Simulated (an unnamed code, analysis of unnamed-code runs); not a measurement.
**The vacancy V_F (F centre) in LiF (Fm-3m) at charge 0**

Aim: the structure, spin and electronic states of V_F (F centre) in LiF (Fm-3m) with charge 0. The model is a cell of 250 host atoms with 1 F taken out.

Calculated with the unnamed code; plane-wave PAW DFT, PBE; relaxation and single points of a defect supercell.

## Step 1: The structure

The cell holds 249 atoms: 125 Li and 124 F. Its edges and angles: a = 14.381 Å, b = 14.381 Å, c = 14.381 Å, α = 60.0°, β = 60.0°, γ = 60.0°. It derives from LiF (space group Fm-3m). Nearest the centre at fractional (0.500, 0.500, 0.500): Li126 at 2.03 Å, Li176 at 2.03 Å, Li134 at 2.03 Å, Li184 at 2.03 Å, Li174 at 2.03 Å, Li136 at 2.03 Å, F116 at 2.88 Å, F127 at 2.88 Å.

Screening for the image-charge correction: ε∞ = 2.05, ε0 = 11.08, computed on the host (DFPT, PBE).

The cell's shortest repeat is 14.4 Å.

The total moment is held at 1 μB.

## Step 2: Geometry, PBE

Random displacements of about 0.05 Å break the site symmetry at the start, so that the relaxation can reach a distorted minimum if there is one. Forces are taken at the zone centre alone. The electron count is odd, so at least one spin is unpaired; this run locks the moment at 1 μB.

Input file q0_M1.relax_smeared/input.yaml:

```yaml
crystal:
  lattice:
    - [0.0, 2.03374182, 2.03374182]
    - [2.03374182, 0.0, 2.03374182]
    - [2.03374182, 2.03374182, 0.0]
  atoms:
    - { symbol: Li, position: [0.0, 0.0, 0.0] }
    - { symbol: F, position: [0.5, 0.5, 0.5] }
  supercell: [5, 5, 5]
  defects: [{ vacancy: 125 }]
basis:
  ecutwfc: 420
  xc_grid: 2
hamiltonian:
  xc: pbe
kpoints:
  mp_grid: { grid: [1, 1, 1] }
magnetization:
  spin_polarized: true
  initial_magnetization: 1
  spin_locking: { lock_magnetization: hard }
scf:
  occupations: { method: fermi_dirac, width: 0.01 }
  max_iter: 100
output:
  forces: true
  charged_corrections: { epsilon: 2.05, static_epsilon: 11.08 }
relax:
  f_tol: 0.01
  max_steps: 80
  random_displacement: { amplitude: 0.05, seed: 7 }
checkpoint:
  write: "../q0_M1.relax_smeared.run"
  compress: false
  write_wavefunctions: true
  write_every: 100000
```

Command:

```bash
$ dft run input.yaml --threads 12 --pin off --max-ram 56524MiB --backend cuda --events-out ev --progress --plain --runs-dir out
```

Numbers of over 12 decimals in the logs are rounded to 6 here.

The log of the run:

```text
[... repeated set-up lines and file paths are left out, and long positions are rounded to six places ...]
Engine: dft, aarch64-unknown-linux-gnu
Pseudopotentials: kind: paw
Pseudopotential: Li, paw, valence charge 3, recommended cutoff 420 eV (normal), Li.paw
Pseudopotential: F, paw, valence charge 7, recommended cutoff 420 eV (normal), F.paw
Functional definition: PBE
  parameter kappa = 0.804
  parameter beta = 0.066725
  exchange = pbe_x(kappa = kappa, mu = beta*pi^2/3)
  correlation = pbe_c(beta = beta)
[...]
Crystal: 249 atoms, lattice volume = 2102.943 Å³
Basis set: ecut = 420 eV, 40857 PW (Γ), exchange–correlation on 200×200×200 points (8 copies of the dense FFT grid, shifted against one another)
Bands: 871, of which v1, the nominal top of the filled ones, is band 622 counted from 1 (621 counted from 0)
Symmetry: 1 space group operations
k-points: 1
Non-local potential: Li, projectors of the file, l = 0: 3, l = 1: 2, l = 2: 1
Non-local potential: F, projectors of the file, l = 0: 2, l = 1: 2, l = 2: 1
PAW form: soft (Blöchl's): semilocal exchange-correlation on the pseudo side does not see the compensation charge
PAW one-centre angular grid: Li, 110 points (default); XC on 64 Gauss nodes
PAW one-centre angular grid: F, 110 points (default); XC on 64 Gauss nodes
Initial density: superposition of atomic densities (chi_scale 0.1, normalization cell, long waves kept (reshape's long-wave potential 0.34 eV rms))
Starting moments: Σ|m| = 1 μB on 249 of 249 sites
Initial wavefunctions: pseudopotential atomic-orbital guess
[...]
Functional: x = pbe(κ = 0.804, μ = 0.219515), c = pbe(β = 0.066725)
SCF iter   1: F=—  HF=-126206.190705 eV  |F-HF|=—  |Δ(HF+E_count)|=         —  Δρ=2.90e-2 (↑2.85e-2 ↓2.90e-2)  dr2=3.93e1  dr2_m=8.68e-2  M=1.000 μB ∫|m|=1.045 μB  β_m=0.30  ethr=3.10e-3  ⟨swp⟩=6.0  Hψ=7440  notcnv=0  defer=208
preconditioner: auto → Resta (q_TF=auto, 2.499 Å⁻¹)  ε∞=2.8  [insulator: Δε(μ)=3.725 eV  Ē_g=19.079 eV  σ=0.010 eV  W_gap=1.00  n_scr=536 (ndim 8)  ℏωp=25.5 eV  f_vac=0.000  D(μ)=0.00/eV (n_scr^D=0)  ε∞_Penn≈2.8]
spin=Collinear: Resta preconditioning applied to the charge; magnetization (m = ρ↑ − ρ↓) channel mixes plain (no charge-response kernel on spin).
SCF iter   2: F=—  HF=-126205.827866 eV  |F-HF|=—  |Δ(HF+E_count)|=   3.63e-1  Δρ=2.05e-2 (↑2.01e-2 ↓2.05e-2)  dr2=1.97e1  dr2_m=4.71e-2  M=1.000 μB ∫|m|=1.037 μB  β_m=0.63  ethr=3.10e-3  ⟨swp⟩=2.0  Hψ=2014  notcnv=0  defer=490
[...]
SCF iter   8: F=-126207.243109 eV  HF=-126207.243108 eV  |F-HF|=1.74e-7  |Δ(HF+E_count)|=   3.54e-5  Δρ=5.03e-6 (↑4.77e-6 ↓5.03e-6)  dr2=1.16e-6  dr2_m=2.58e-8  M=1.000 μB ∫|m|=1.014 μB  ethr=2.01e-10  ⟨swp⟩=3.0  Hψ=4147  notcnv=0
SCF 1 converged in 8 iterations: F = -126207.243109 eV  dr2 = 1.16e-6
  greatest PAW one-centre occupation: 1.000 electrons in one spin orbital (limit 2), on the Li atom at site 125 (counted from 0), in its partial waves of l = 0
relax step   1: F+E_penalty+E_count = -126207.24310864 eV  Δ(F+E_penalty+E_count) = +0.000e0 eV  max|allowed force component| = 4.703e-1 eV/Å  Δτ_max = 0.0000 Å  (8 SCF iters, dr2 threshold 2.50e-6 eV, accepted)
[... the SCF cycles and remarks between the steps are left out from here to the last step ...]
relax step   2: F+E_penalty+E_count = -126208.20631581 eV  Δ(F+E_penalty+E_count) = -9.632e-1 eV  max|allowed force component| = 2.631e-1 eV/Å  Δτ_max = 0.0515 Å  (6 SCF iters, dr2 threshold 1.38e-5 eV, accepted)
relax step   3: F+E_penalty+E_count = -126208.76038820 eV  Δ(F+E_penalty+E_count) = -5.541e-1 eV  max|allowed force component| = 3.426e-2 eV/Å  Δτ_max = 0.0580 Å  (6 SCF iters, dr2 threshold 4.33e-6 eV, accepted)
[...]
SCF 4 converged in 6 iterations: F = -126208.762825 eV  dr2 = 1.71e-8
relax step   4: F+E_penalty+E_count = -126208.76282501 eV  Δ(F+E_penalty+E_count) = -2.437e-3 eV  max|allowed force component| = 3.653e-3 eV/Å  Δτ_max = 0.0080 Å  (6 SCF iters, accepted)
[...]
SCF converged after 6 iterations
[...]
- { symbol: F, position: [0.700104, 0.900107, 0.300137] }
    - { symbol: Li, position: [0.600032, 0.800649, 0.400203] }
    - { symbol: F, position: [0.700121, 0.900014, 0.500169] }
    - { symbol: Li, position: [0.600154, 0.799939, 0.600231] }
    - { symbol: F, position: [0.700118, 0.899969, 0.700176] }
    - { symbol: Li, position: [0.600104, 0.800012, 0.800158] }
    - { symbol: F, position: [0.700131, 0.900012, 0.900131] }
    - { symbol: Li, position: [0.800088, 5.108248896523726e-5, 0.000130] }
    - { symbol: F, position: [0.900095, 0.100034, 0.100158] }
    - { symbol: Li, position: [0.800076, 5.186011773228305e-5, 0.200161] }
    - { symbol: F, position: [0.900149, 0.099983, 0.300142] }
    - { symbol: Li, position: [0.800096, -5.6193300476792274e-5, 0.400222] }
    - { symbol: F, position: [0.900327, 0.099799, 0.500152] }
    - { symbol: Li, position: [0.799999, -1.3565901575418593e-5, 0.600215] }
    - { symbol: F, position: [0.900153, 0.099979, 0.700156] }
    - { symbol: Li, position: [0.800117, -6.295261790639772e-5, 0.800149] }
    - { symbol: F, position: [0.900099, 0.100035, 0.900145] }
    - { symbol: Li, position: [0.800092, 0.200042, 0.000145] }
    - { symbol: F, position: [0.900148, 0.300024, 0.100102] }
    - { symbol: Li, position: [0.800189, 0.199949, 0.200058] }
    - { symbol: F, position: [0.900260, 0.299924, 0.300036] }
    - { symbol: Li, position: [0.800674, 0.199456, 0.400209] }
    - { symbol: F, position: [0.900257, 0.299924, 0.500209] }
    - { symbol: Li, position: [0.800692, 0.199446, 0.600065] }
    - { symbol: F, position: [0.900146, 0.300021, 0.700161] }
    - { symbol: Li, position: [0.800193, 0.199950, 0.800219] }
    - { symbol: F, position: [0.900096, 0.300013, 0.900161] }
    - { symbol: Li, position: [0.800107, 0.400090, 5.8743791618964813e-5] }
    - { symbol: F, position: [0.900317, 0.500046, 0.099920] }
    - { symbol: Li, position: [0.800676, 0.400114, 0.199566] }
    - { symbol: F, position: [0.900253, 0.500115, 0.300033] }
    - { symbol: Li, position: [0.799364, 0.400294, 0.400385] }
    - { symbol: F, position: [0.900323, 0.500041, 0.500157] }
    - { symbol: Li, position: [0.800682, 0.400111, 0.600075] }
    - { symbol: F, position: [0.900065, 0.500034, 0.700199] }
    - { symbol: Li, position: [0.800104, 0.400094, 0.800174] }
    - { symbol: F, position: [0.900068, 0.500032, 0.900144] }
    - { symbol: Li, position: [0.799994, 0.600104, 0.000106] }
    - { symbol: F, position: [0.900153, 0.700060, 0.100088] }
    - { symbol: Li, position: [0.800682, 0.599999, 0.199549] }
    - { symbol: F, position: [0.900143, 0.700061, 0.300143] }
    - { symbol: Li, position: [0.800688, 0.599990, 0.400208] }
    - { symbol: F, position: [0.900065, 0.700065, 0.500179] }
    - { symbol: Li, position: [0.799993, 0.600108, 0.600230] }
    - { symbol: F, position: [0.900048, 0.700039, 0.700183] }
    - { symbol: Li, position: [0.800091, 0.600022, 0.800163] }
    - { symbol: F, position: [0.900076, 0.700063, 0.900134] }
    - { symbol: Li, position: [0.800117, 0.800060, 3.6149100949844915e-5] }
    - { symbol: F, position: [0.900092, 0.900045, 0.100153] }
    - { symbol: Li, position: [0.800180, 0.800155, 0.200048] }
    - { symbol: F, position: [0.900090, 0.900045, 0.300153] }
    - { symbol: Li, position: [0.800098, 0.800062, 0.400231] }
    - { symbol: F, position: [0.900071, 0.900011, 0.500171] }
    - { symbol: Li, position: [0.800085, 0.800031, 0.600166] }
    - { symbol: F, position: [0.900078, 0.900009, 0.700187] }
    - { symbol: Li, position: [0.800104, 0.800022, 0.800144] }
    - { symbol: F, position: [0.900103, 0.900043, 0.900152] }
```

Wall time 7.8 s (1 × NVIDIA GB200 with 12 threads of Arm Neoverse V2, shared host); peak memory 3.5 GiB.

Step by step:

| step | energy less that of the first step (eV) | largest force component (eV/Å) |
| --- | --- | --- |
| 1 | 0.0000 | 0.4703 |
| 2 | -0.9632 | 0.2631 |
| 3 | -1.5173 | 0.0343 |
| 4 | -1.5197 | 0.0037 |

The atoms that moved most (Å, from the sites as typed, ahead of the random displacement, the mean shift of all atoms taken out):

| atom | dx | dy | dz | length |
| --- | --- | --- | --- | --- |
| Li126 | 0.000 | 0.000 | -0.051 | 0.051 |
| Li184 | 0.000 | 0.000 | 0.051 | 0.051 |
| Li136 | 0.051 | 0.000 | 0.000 | 0.051 |
| Li134 | 0.000 | -0.051 | 0.000 | 0.051 |
| Li176 | 0.000 | 0.051 | 0.000 | 0.051 |
| Li174 | -0.051 | 0.000 | 0.000 | 0.051 |
| F135 | 0.009 | 0.000 | 0.009 | 0.013 |
| F133 | 0.000 | -0.009 | 0.009 | 0.013 |

The largest force component ends at 0.0037 eV/Å, within the tolerance of 0.01 eV/Å. The energy fell by 1.52 eV, counted from the randomly displaced start.

Neighbours of the ideal centre at the end:

| atom | distance (Å) |
| --- | --- |
| Li134 | 2.082 |
| Li174 | 2.082 |
| Li126 | 2.084 |
| Li184 | 2.086 |
| Li136 | 2.087 |
| Li176 | 2.087 |
| F124 | 2.885 |
| F76 | 2.886 |
| F116 | 2.886 |
| F133 | 2.888 |
| F86 | 2.888 |
| F173 | 2.888 |
| F78 | 2.889 |
| F165 | 2.889 |
| F118 | 2.889 |
| F135 | 2.891 |

## Step 3: Levels and charges at this geometry

This run also reports how far each state near the gap is spread, and the spin density at the nuclei.

Input file q0_M1.point/input.yaml:

```yaml
crystal:
  checkpoint: "../q0_M1.relax_smeared.run"
  host: checkpoint
basis:
  ecutwfc: 420
  xc_grid: 2
hamiltonian:
  xc: pbe
kpoints:
  mp_grid: { grid: [1, 1, 1] }
magnetization:
  spin_polarized: true
  initial_magnetization: 1
  spin_locking: { lock_magnetization: hard }
scf:
  occupations: { method: fermi_dirac, width: 0.01 }
  max_iter: 100
output:
  forces: true
  eigenvalues: true
  charged_corrections:
    epsilon: 2.05
    static_epsilon: 11.08
    defect_position: [0.5, 0.5, 0.5]
  eigenstates: { localisation: true }
  populations: true
  efg: {}
  band_densities: [{ bands: [v1, v1] }, { bands: [c1, c1] }]
  write_density: true
  write_potential: true
  volumetric_format: npy
checkpoint:
  read: "../q0_M1.relax_smeared.run"
  write: "../q0_M1.point.run"
  compress: false
  write_wavefunctions: false
  write_every: 100000
```

The log of the run:

```text
crystal.checkpoint: the structure is that of <dir>, a `relax` run, at its step 4: its result, under pbe at a charge of 0 e; 249 atoms read, 0 with a starting moment; crystal.structure_sha256 for this  [...]
[...]
Crystal: 249 atoms, lattice volume = 2102.943 Å³
Basis set: ecut = 420 eV, 40857 PW (Γ), exchange–correlation on 200×200×200 points (8 copies of the dense FFT grid, shifted against one another)
Bands: 871, of which v1, the nominal top of the filled ones, is band 622 counted from 1 (621 counted from 0)
[...]
k-points: 1
[...]
SCF iter   2: F=-126208.762825 eV  HF=-126208.762825 eV  |F-HF|=1.15e-9  |Δ(HF+E_count)|=  8.73e-11  Δρ=3.16e-7 (↑3.16e-7 ↓3.06e-7)  dr2=6.94e-9  dr2_m=2.84e-11  M=1.000 μB ∫|m|=1.013 μB  ethr=1.39e-1 [...]
SCF 1 converged in 2 iterations: F = -126208.762825 eV  dr2 = 6.94e-9
[...]
SCF converged after 2 iterations
[...]
Magnetization: 1.0000 μB (622.0000 up, 621.0000 down)
Absolute magnetization: 1.0135 μB (∫|ρ↑−ρ↓|, with the PAW one-centre terms)
[...]
spilling = 0.005829 (of n_electrons = 1243.000000)
--- Band densities, each state counted as filled ---
[...]
```

It took 17 s on 1 × NVIDIA GB200 with 12 threads; peak memory 3 GiB; 2.3 min of CPU time.

States next to the filling edge at the first k-point, on the run's own zero (eigenstates.tsv). The participation number counts the atoms that a state is spread over, of 249; bands count from 0.

| spin | band | energy (eV) | occupation | participation | largest share on | share |
| --- | --- | --- | --- | --- | --- | --- |
| down | 615 | 0.651 | 1.00 | 67.5 | F14 | 0.04 |
| down | 616 | 0.651 | 1.00 | 71.7 | F189 | 0.03 |
| down | 617 | 0.651 | 1.00 | 67.0 | F64 | 0.04 |
| down | 618 | 0.721 | 1.00 | 131.6 | F2 | 0.01 |
| down | 619 | 0.721 | 1.00 | 131.2 | F32 | 0.01 |
| down | 620 | 0.721 | 1.00 | 131.3 | F2 | 0.01 |
| down | 621 | 8.245 | 0.00 | 11.5 | Li134 | 0.12 |
| down | 622 | 9.647 | 0.00 | 237.0 | Li1 | 0.01 |
| down | 623 | 10.475 | 0.00 | 124.5 | F84 | 0.02 |
| down | 624 | 10.475 | 0.00 | 113.7 | F183 | 0.02 |
| down | 625 | 10.475 | 0.00 | 124.8 | F88 | 0.02 |
| up | 616 | 0.651 | 1.00 | 71.0 | F189 | 0.03 |
| up | 617 | 0.651 | 1.00 | 66.6 | F64 | 0.04 |
| up | 618 | 0.720 | 1.00 | 130.7 | F2 | 0.01 |
| up | 619 | 0.720 | 1.00 | 130.1 | F32 | 0.01 |
| up | 620 | 0.720 | 1.00 | 130.3 | F2 | 0.01 |
| up | 621 | 6.601 | 1.00 | 9.6 | Li134 | 0.13 |
| up | 622 | 9.620 | 0.00 | 240.6 | Li1 | 0.01 |
| up | 623 | 10.420 | 0.00 | 93.4 | Li126 | 0.04 |
| up | 624 | 10.420 | 0.00 | 105.2 | Li134 | 0.03 |
| up | 625 | 10.420 | 0.00 | 106.2 | Li136 | 0.03 |
| up | 626 | 10.523 | 0.00 | 104.0 | F187 | 0.02 |

Under PBE at the zone centre alone, the highest filled state is spin up, spread over 10 of 249 atoms, and the lowest empty one, 1.64 eV above it, is spin down, spread over 11 of 249 atoms.

The atoms' spheres hold 0.20 of the 1 μB, none over 0.02 μB.

Isotropic hyperfine couplings from the contact spin densities (Fermi contact term with core polarisation, no dipolar part), the largest:

| atom | isotope | distance from the centre (Å) | contact spin density (e/Å³) | A (MHz) |
| --- | --- | --- | --- | --- |
| F175 | 19F | 2.89 | 0.204 | 127.0 |
| F173 | 19F | 2.89 | 0.204 | 126.9 |
| F165 | 19F | 2.89 | 0.204 | 126.9 |
| F135 | 19F | 2.89 | 0.204 | 126.9 |
| F127 | 19F | 2.89 | 0.204 | 126.9 |
| F133 | 19F | 2.89 | 0.204 | 126.9 |
| F86 | 19F | 2.89 | 0.203 | 126.9 |
| F78 | 19F | 2.89 | 0.203 | 126.9 |
| F118 | 19F | 2.89 | 0.203 | 126.8 |
| F124 | 19F | 2.89 | 0.203 | 126.8 |

From the caveats of place-levels on the PBE run of this state at the zone centre alone, each cut to its opening words:

- charge 0 (1 μB): its only k-point is the zone centre, where a defect's energies can be off by tenths of an eV or more

## Step 4: Results

```
charge                                                                 : 0
total moment                                                           : 1.00 μB, locked in the input
energy gained in the first finished relaxation of this state as set up : 1.52 eV, from the randomly displaced start
largest displacement from the ideal sites                              : 0.05 Å
atoms nearest to the centre                                            : Li 2.08, Li 2.08, Li 2.08, Li 2.09, Li 2.09, Li 2.09 Å
highest filled state at the first k-point                              : spin up, spread over 10 of 249 atoms
lowest empty state at the first k-point                                : 1.64 eV above it, spin down, spread over 11 of 249 atoms
largest contact hyperfine coupling                                     : 127 MHz (19F, F175)
```

**Reading.** At charge 0 the cell relaxes by 1.52 eV from its start (a figure that depends in part on that start) in its first finished relaxation; after the last one (PBE) atoms stand up to 0.05 Å from the ideal sites; at the first k-point the highest filled state is spread over 10 of 249 atoms and the lowest empty one lies 1.64 eV above it. place-levels (PBE) holds charge 0 at 1 μB. The energy fell by 1.520 eV from the randomly displaced start; against the sites as typed, Li126 ends farthest off, by 0.05 Å, once the mean shift is taken out. What this leaves open: PBE makes the gap too small and tends to spread out bound carriers.

[Logs are printed without paths, hosts, clocks, repeated set-up lines and the standing remarks that a program may print on its own settings, such as how far it seeks lower states.]

[Hosts, paths, dates, database ids (printed as entryN), source tags and the programs' standing remarks are cut or masked in the printed files.]

[A defect's name tells the site on which it was built; relaxed atoms can leave that site.]

[For some hosts the program warned that the k-mesh of the response run may be too coarse for force constants and the static dielectric constant; such warnings are not shown here.]
